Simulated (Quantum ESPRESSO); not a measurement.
## Carriers in SiC (6H polytype, cell built by hand)

How do electrons and holes move in SiC (6H polytype, cell built by hand)? Find the band edges, their curvature and the transport coefficients against doping.

Method: DFT PBEsol, scalar-relativistic, plane waves, GBRV ultrasoft pseudopotentials, in Quantum ESPRESSO 7.5.

The experiments to compare with:

For SiC, 6H (bulk crystal, literature), “Charge spill-out and work function of few-layer graphene on SiC(0001)” (2018, arxiv:1806.04908) quotes earlier work: band gap (indirect gap, experimental literature value) 3.03 eV [Literature value cited in passing in the theory part; temperature and measurement method …].

## Step 1: Set-up

It takes space group P6_3mc (No. 186, hexagonal). The conventional cell has a = 3.081 Å, b = 3.081 Å, c = 15.094 Å, α = 90.00°, β = 90.00°, γ = 120.00°. Si has 4 C at 1.89 Å nearest. Nearest to Si lie 4 C at 1.89 Å. Nearest to C lie 4 Si at 1.89 Å. C has 4 Si at 1.89 Å nearest. C has 4 Si at 1.89 Å nearest. Farther neighbours are not listed.

## Step 2: A first look on a coarse mesh

A cheap first run: it tells metal from semiconductor and sets the mesh and the occupations of what follows.

probe.in

```
&control
   calculation = 'scf'
   prefix = 'x'
   outdir = './tmp'
   pseudo_dir = './pseudo'
   tprnfor = .true.
   tstress = .true.
   verbosity = 'high'
/
&system
   ibrav = 0
   nat = 12
   ntyp = 2
   ecutwfc = 45.0
   ecutrho = 270.0
   occupations = 'smearing'
   smearing = 'gaussian'
   degauss = 0.01
/
&electrons
   conv_thr = 1.0d-07
   mixing_beta = 0.7
   electron_maxstep = 100
/
ATOMIC_SPECIES
 Si     28.0850  Si.upf
 C      12.0110  C.upf
CELL_PARAMETERS angstrom
     3.081000000    0.000000000    0.000000000
    -1.540500000    2.668224000    0.000000000
     0.000000000    0.000000000   15.093756000
ATOMIC_POSITIONS crystal
 Si     0.000000000   0.000000000   0.000000000
 Si     0.333333000   0.666667000   0.166667000
 Si     0.666667000   0.333333000   0.333333000
 Si     0.000000000   0.000000000   0.500000000
 Si     0.666667000   0.333333000   0.666667000
 Si     0.333333000   0.666667000   0.833333000
 C      0.000000000   0.000000000   0.125000000
 C      0.333333000   0.666667000   0.291667000
 C      0.666667000   0.333333000   0.458333000
 C      0.000000000   0.000000000   0.625000000
 C      0.666667000   0.333333000   0.791667000
 C      0.333333000   0.666667000   0.958333000
K_POINTS automatic
 6 6 2 0 0 0
```

The run is started by

```sh
OMP_NUM_THREADS=1 mpirun -n 4 pw.x -nk 4 -in probe.in > probe.out
```

What it wrote:

```text
Program PWSCF v.7.5

     This program is part of the open-source Quantum ESPRESSO suite
     for quantum simulation of materials; please cite
         "P. Giannozzi et al., J. Phys.:Condens. Matter 21 395502 (2009);
         "P. Giannozzi et al., J. Phys.:Condens. Matter 29 465901 (2017);
         "P. Giannozzi et al., J. Chem. Phys. 152 154105 (2020);
     in publications or presentations arising from this work. More details at

     Message from routine setup:
     using ibrav=0 with symmetry is DISCOURAGED, use correct ibrav instead

     G-vector sticks info
     --------------------
     sticks:   dense  smooth     PW     G-vecs:    dense   smooth      PW
     Sum         637     421    121                62741    34285    5767

     Using Slab Decomposition

     bravais-lattice index     =            0
     lattice parameter (alat)  =       5.8222  a.u.
     unit-cell volume          =     837.3517 (a.u.)^3
     number of atoms/cell      =           12
     number of atomic types    =            2
     number of electrons       =        48.00
     number of Kohn-Sham states=           29
     kinetic-energy cutoff     =      45.0000  Ry
     charge density cutoff     =     270.0000  Ry
     scf convergence threshold =      1.0E-07
     mixing beta               =       0.7000
     number of iterations used =            8  plain     mixing
     Exchange-correlation= SLA  PW   PSX  PSC
                           (   1   4  10   8   0   0   0)

     celldm(1)=   5.822246  celldm(2)=   0.000000  celldm(3)=   0.000000
     celldm(4)=   0.000000  celldm(5)=   0.000000  celldm(6)=   0.000000

     crystal axes: (cart. coord. in units of alat)
               a(1) = (   1.000000   0.000000   0.000000 )
               a(2) = (  -0.500000   0.866025   0.000000 )
               a(3) = (   0.000000   0.000000   4.898980 )

     reciprocal axes: (cart. coord. in units 2 pi/alat)
               b(1) = (  1.000000  0.577350 -0.000000 )
               b(2) = (  0.000000  1.154701  0.000000 )
               b(3) = (  0.000000 -0.000000  0.204124 )

     PseudoPot. # 1 for Si read from file:
     ./pseudo/Si.upf
     Pseudo is Ultrasoft + core correction, Zval =  4.0
     Using radial grid of  899 points,  6 beta functions with:
                l(1) =   0
                l(2) =   0
                l(3) =   1
                l(4) =   1
                l(5) =   2
                l(6) =   2
     Q(r) pseudized with  8 coefficients,  rinner =    0.900   0.900   0.900
                                                       0.900   0.900

     PseudoPot. # 2 for C  read from file:
     ./pseudo/C.upf
     Pseudo is Ultrasoft + core correction, Zval =  4.0
     Using radial grid of  721 points,  4 beta functions with:
                l(1) =   0
                l(2) =   0
                l(3) =   1
                l(4) =   1
     Q(r) pseudized with  8 coefficients,  rinner =    1.100   1.100   1.100

     atomic species   valence    mass     pseudopotential
     Si                4.00    28.08500     Si( 1.00)
     C                 4.00    12.01100     C ( 1.00)

     12 Sym. Ops. (no inversion) found ( 6 have fractional translation)

                                    s                        frac. trans.

      isym =  1     identity

 cryst.   s( 1) = (     1          0          0      )
                  (     0          1          0      )
                  (     0          0          1      )

 cart.    s( 1) = (  1.0000000  0.0000000  0.0000000 )
                  (  0.0000000  1.0000000  0.0000000 )
                  (  0.0000000  0.0000000  1.0000000 )

      isym =  2     180 deg rotation - cart. axis [0,0,1]

 cryst.   s( 2) = (    -1          0          0      )    f =(  0.0000000 )
                  (     0         -1          0      )       (  0.0000000 )
                  (     0          0          1      )       (  0.5000000 )

 cart.    s( 2) = ( -1.0000000  0.0000000  0.0000000 )    f =(  0.0000000 )
                  (  0.0000000 -1.0000000  0.0000000 )       (  0.0000000 )
                  (  0.0000000  0.0000000  1.0000000 )       (  2.4494898 )

      isym =  3      60 deg rotation - cryst. axis [0,0,1]

 cryst.   s( 3) = (     1          1          0      )    f =(  0.0000000 )
                  (    -1          0          0      )       (  0.0000000 )
                  (     0          0          1      )       (  0.5000000 )

 cart.    s( 3) = (  0.5000000 -0.8660255  0.0000000 )    f =(  0.0000000 )
                  (  0.8660253  0.5000000  0.0000000 )       (  0.0000000 )
                  (  0.0000000  0.0000000  1.0000000 )       (  2.4494898 )

      isym =  4      60 deg rotation - cryst. axis [0,0,-1]

 cryst.   s( 4) = (     0         -1          0      )    f =(  0.0000000 )
                  (     1          1          0      )       (  0.0000000 )
                  (     0          0          1      )       (  0.5000000 )

 cart.    s( 4) = (  0.5000000  0.8660255  0.0000000 )    f =(  0.0000000 )
                  ( -0.8660253  0.5000000  0.0000000 )       (  0.0000000 )
                  (  0.0000000  0.0000000  1.0000000 )       (  2.4494898 )

      isym =  5     120 deg rotation - cryst. axis [0,0,1]

 cryst.   s( 5) = (     0          1          0      )
                  (    -1         -1          0      )
                  (     0          0          1      )

 cart.    s( 5) = ( -0.5000000 -0.8660255  0.0000000 )
                  (  0.8660253 -0.5000000  0.0000000 )
                  (  0.0000000  0.0000000  1.0000000 )

      isym =  6     120 deg rotation - cryst. axis [0,0,-1]

 cryst.   s( 6) = (    -1         -1          0      )
                  (     1          0          0      )
                  (     0          0          1      )

 cart.    s( 6) = ( -0.5000000  0.8660255  0.0000000 )
                  ( -0.8660253 -0.5000000  0.0000000 )
                  (  0.0000000  0.0000000  1.0000000 )

      isym =  7     inv. 180 deg rotation - cart. axis [0,1,0]

 cryst.   s( 7) = (     1          0          0      )    f =(  0.0000000 )
                  (    -1         -1          0      )       (  0.0000000 )
                  (     0          0          1      )       (  0.5000000 )

 cart.    s( 7) = (  1.0000000  0.0000000  0.0000000 )    f =(  0.0000000 )
                  (  0.0000000 -1.0000000  0.0000000 )       (  0.0000000 )
                  (  0.0000000  0.0000000  1.0000000 )       (  2.4494898 )

      isym =  8     inv. 180 deg rotation - cart. axis [1,0,0]

 cryst.   s( 8) = (    -1          0          0      )
[...]
occupation numbers
[...]
0.0000   0.0000   0.0000   0.0000   0.0000

          k = 0.0000-0.5774 0.0000 (  4288 PWs)   bands (ev):

[...]
11.3752  11.5574  12.5520  13.2542  14.0040

     occupation numbers
[...]
0.0000   0.0000   0.0000   0.0000   0.0000

          k = 0.0000-0.5774-0.1021 (  4284 PWs)   bands (ev):

[...]
11.4140  11.4140  12.7773  12.7775  14.1832

     occupation numbers
[...]
0.0000   0.0000   0.0000   0.0000   0.0000

          k = 0.1667 0.2887 0.0000 (  4270 PWs)   bands (ev):

[...]
occupation numbers
[...]
k = 0.1667 0.2887-0.1021 (  4270 PWs)   bands (ev):

[...]
occupation numbers
[...]
k = 0.1667 0.4811 0.0000 (  4275 PWs)   bands (ev):

[...]
12.4525  13.0922  14.0024  14.2747  14.5766

     occupation numbers
[...]
0.0000   0.0000   0.0000   0.0000   0.0000

          k = 0.1667 0.4811-0.1021 (  4270 PWs)   bands (ev):

[...]
12.7623  12.7624  13.9501  13.9502  15.1246

     occupation numbers
[...]
0.0000   0.0000   0.0000   0.0000   0.0000

          k = 0.3333 0.5774 0.0000 (  4290 PWs)   bands (ev):

[...]
12.8235  12.8235  13.1278  14.4375  15.5868

     occupation numbers
[...]
1.0000   1.0000   1.0000   1.0000   1.0000   1.0000   1.0000   1.0000
     1.0000   1.0000   1.0000   1.0000   1.0000   1.0000   1.0000   1.0000
     0.0000   0.0000   0.0000   0.0000   0.0000

          k = 0.3333 0.5774-0.1021 (  4272 PWs)   bands (ev):

    -1.4451  -1.4451  -1.3092  -1.3092  -1.2595  -1.2595   1.9630   1.9630
     2.1241   2.1241   2.5241   2.5241   3.6141   3.6141   4.1552   4.1552
     4.5703   4.5703   6.3794   6.3794   6.7885   6.7885   7.1786   7.1786
    13.0106  13.0106  13.7060  13.7060  14.8614

     occupation numbers
     1.0000   1.0000   1.0000   1.0000   1.0000   1.0000   1.0000   1.0000
     1.0000   1.0000   1.0000   1.0000   1.0000   1.0000   1.0000   1.0000
     1.0000   1.0000   1.0000   1.0000   1.0000   1.0000   1.0000   1.0000
     0.0000   0.0000   0.0000   0.0000   0.0000

     the Fermi energy is    10.4400 ev

!    total energy              =    -126.44187227 Ry
     estimated scf accuracy    <       0.00000010 Ry
     smearing contrib. (-TS)   =      -0.00000000 Ry
     internal energy E=F+TS    =    -126.44187227 Ry

     The total energy is F=E-TS. E is the sum of the following terms:
     one-electron contribution =      33.57102757 Ry
     hartree contribution      =      13.83539760 Ry
     xc contribution           =     -48.29896765 Ry
     ewald contribution        =    -125.54932979 Ry

     convergence has been achieved in   9 iterations

     Forces acting on atoms (cartesian axes, Ry/au):

     atom    1 type  1   force =    -0.00000000   -0.00000000   -0.00180992
     atom    2 type  1   force =    -0.00000000   -0.00000000   -0.00219513
     atom    3 type  1   force =     0.00000000    0.00000000   -0.00211057
     atom    4 type  1   force =     0.00000000    0.00000000   -0.00180992
     atom    5 type  1   force =     0.00000000    0.00000000   -0.00219513
     atom    6 type  1   force =     0.00000000   -0.00000000   -0.00211057
     atom    7 type  2   force =    -0.00000000   -0.00000000    0.00583348
     atom    8 type  2   force =     0.00000000   -0.00000000    0.00151235
     atom    9 type  2   force =     0.00000000    0.00000000   -0.00123020
     atom   10 type  2   force =     0.00000000    0.00000000    0.00583348
     atom   11 type  2   force =    -0.00000000   -0.00000000    0.00151235
     atom   12 type  2   force =     0.00000000    0.00000000   -0.00123020
     The non-local contrib.  to forces
     atom    1 type  1   force =     0.00000000   -0.00000000   -0.00357738
     atom    2 type  1   force =     0.00000000   -0.00000000   -0.00901562
     atom    3 type  1   force =     0.00000000    0.00000000    0.00175499
     atom    4 type  1   force =     0.00000000    0.00000000   -0.00357738
[...]
The ionic contribution  to forces
[...]
The local contribution  to forces
[...]
The core correction contribution to forces
[...]
The Hubbard contrib.    to forces
[...]
The SCF correction term to forces
[...]
atom    5 type  1   force =     0.00000000   -0.00000000    0.00008016
     atom    6 type  1   force =    -0.00000000    0.00000000   -0.00003390
     atom    7 type  2   force =     0.00000000   -0.00000000    0.00011768
     atom    8 type  2   force =     0.00000000   -0.00000000   -0.00005012
     atom    9 type  2   force =    -0.00000000    0.00000000   -0.00006417
     atom   10 type  2   force =    -0.00000000    0.00000000    0.00011768
     atom   11 type  2   force =    -0.00000000    0.00000000   -0.00005012
     atom   12 type  2   force =     0.00000000   -0.00000000   -0.00006417

     Total force =     0.010038     Total SCF correction =     0.000247

     Computing stress (Cartesian axis) and pressure

          total   stress  (Ry/bohr**3)                   (kbar)     P=       -1.76
  -0.00003257  -0.00000000   0.00000000           -4.79       -0.00        0.00
   0.00000000  -0.00003257  -0.00000000            0.00       -4.79       -0.00
   0.00000000   0.00000000   0.00002918            0.00        0.00        4.29

     kinetic stress (kbar)   6943.83     -0.00      0.00
                               -0.00   6943.83      0.00
                               -0.00      0.00   6943.14

     local   stress (kbar)   -960.36      0.00      0.00
                                0.00   -960.36     -0.00
                                0.00     -0.00  -1106.95

     nonloc. stress (kbar)   2807.94     -0.00      0.00
                               -0.00   2807.94      0.00
                                0.00      0.00   2803.45

     hartree stress (kbar)    795.29      0.00     -0.00
                                0.00    795.29     -0.00
                               -0.00     -0.00    840.01

     exc-cor stress (kbar)   -121.59      0.00     -0.00
                                0.00   -121.59      0.00
                               -0.00      0.00   -121.41

     corecor stress (kbar)  -2079.31     -0.00      0.00
                               -0.00  -2079.31     -0.00
                                0.00     -0.00  -2078.78

     ewald   stress (kbar)  -7390.60     -0.00     -0.00
                               -0.00  -7390.59     -0.00
                               -0.00     -0.00  -7275.19

     hubbard stress (kbar)      0.00      0.00      0.00
                                0.00      0.00      0.00
                                0.00      0.00      0.00

     DFT-D   stress (kbar)      0.00      0.00      0.00
[...]
XDM     stress (kbar)      0.00      0.00      0.00
[...]
dft-nl  stress (kbar)      0.00      0.00      0.00
                                0.00      0.00      0.00
                                0.00      0.00      0.00

     TS-vdW  stress (kbar)      0.00      0.00      0.00
                                0.00      0.00      0.00
                                0.00      0.00      0.00

     MDB     stress (kbar)      0.00      0.00      0.00
                                0.00      0.00      0.00
                                0.00      0.00      0.00

     3D-RISM stress (kbar)      0.00      0.00      0.00
                                0.00      0.00      0.00
                                0.00      0.00      0.00

     Writing all to output data dir ./tmp/x.save/ :
     XML data file, charge density, pseudopotentials, collected wavefunctions

   JOB DONE.
```

Run time: 14 s. Hardware: 4 MPI ranks of Arm Neoverse V1, shared host; peak memory 0.15 GiB.

A gap read on the k-mesh alone can miss the band edges.

Numbers from this step:

```yaml
free_energy: -1720.3293 eV
energy_per_atom: -143.3608 eV
volume_per_atom: 10.34 Å³
pressure: -0.1763 GPa
gap_on_the_ground_state_mesh: 1.914 eV
```

Force by atom:

```
atom  x (eV/Å)  y (eV/Å)  z (eV/Å)   size
 Si1     0.000     0.000    -0.047  0.047
 Si2     0.000     0.000    -0.056  0.056
 Si3     0.000     0.000    -0.054  0.054
 Si4     0.000     0.000    -0.047  0.047
 Si5     0.000     0.000    -0.056  0.056
 Si6     0.000     0.000    -0.054  0.054
  C7     0.000     0.000     0.150  0.150
  C8     0.000     0.000     0.039  0.039
  C9     0.000     0.000    -0.032  0.032
 C10     0.000     0.000     0.150  0.150
 C11     0.000     0.000     0.039  0.039
 C12     0.000     0.000    -0.032  0.032
```

The cell starts near rest (-0.2 GPa), and the mesh shows a gap of 1.91 eV.

(Part 1 of 8 ends here.)

[Launcher and loader lines and one remark on files are left out of these logs.]

[Logs are printed without paths, hosts, clocks, repeated set-up lines and the standing remarks that a program may print on its own settings, such as how far it seeks lower states.]

[Hosts, paths, dates, database ids (printed as entryN), source tags and the programs' standing remarks are cut or masked in the printed files.]
